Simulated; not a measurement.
```cif
data_cdf2
_symmetry_space_group_name_H-M 'Fm-3m'
_symmetry_Int_Tables_number 225
_cell_length_a 5.4815
_cell_length_b 5.4815
_cell_length_c 5.4815
_cell_angle_alpha 90.000
_cell_angle_beta 90.000
_cell_angle_gamma 90.000
_cell_volume 164.70
loop_
_atom_site_label
_atom_site_type_symbol
_atom_site_symmetry_multiplicity
_atom_site_Wyckoff_symbol
_atom_site_fract_x
_atom_site_fract_y
_atom_site_fract_z
_atom_site_occupancy
Cd1 Cd 4 a 0.00000 0.00000 0.00000 1
F1 F 8 c 0.25000 0.75000 0.75000 1
_calc_subject 'CdF2 (Fm-3m): from the cell to its phonons'
_calc_method 'DFT PBE, scalar-relativistic, plane waves, PAW'
_calc_program 'unnamed code'
_calc_settings_of_one_run 'cutoff 420 eV, 8×8×8 k-mesh, fixed occupations'
_calc_cost '3 runs, 14 s in all on 4 threads of Arm Neoverse V2, shared host (the runs of this entry)'
_calc_notes 'With the macroscopic field of the longitudinal modes the top of the zone-centre spectrum lies at 358 cm⁻¹, against 285 cm⁻¹ without it. These are harmonic frequencies at zero temperature: anharmonic shifts, linewidths and thermal expansion are left out.'
_calc_space_group_after_relaxation_within_0p01_a 'Fm-3m'
_calc_volume_per_atom '13.7 Å³'
_calc_gap_on_the_k_mesh '2.92 eV'
_calc_highest_optical_mode_at_the_zone_centre_no_lo_to_term '285 cm⁻¹'
_calc_top_of_the_zone_centre_spectrum_with_the_field '358 cm⁻¹'
_calc_lowest_optical_zone_centre_mode '193 cm⁻¹'
_calc_mean_high_frequency_dielectric_constant '2.86'
_calc_mean_static_dielectric_constant '9.81'
_calc_largest_born_charge_third_of_the_trace '2.48 e'
_calc_imaginary_modes_at_gamma_the_only_wavevector_solved 'none'
```

[Logs are printed without paths, hosts, clocks, repeated set-up lines and the standing remarks that a program may print on its own settings, such as how far it seeks lower states.]

[Hosts, paths, dates, database ids (printed as entryN), source tags and the programs' standing remarks are cut or masked in the printed files.]
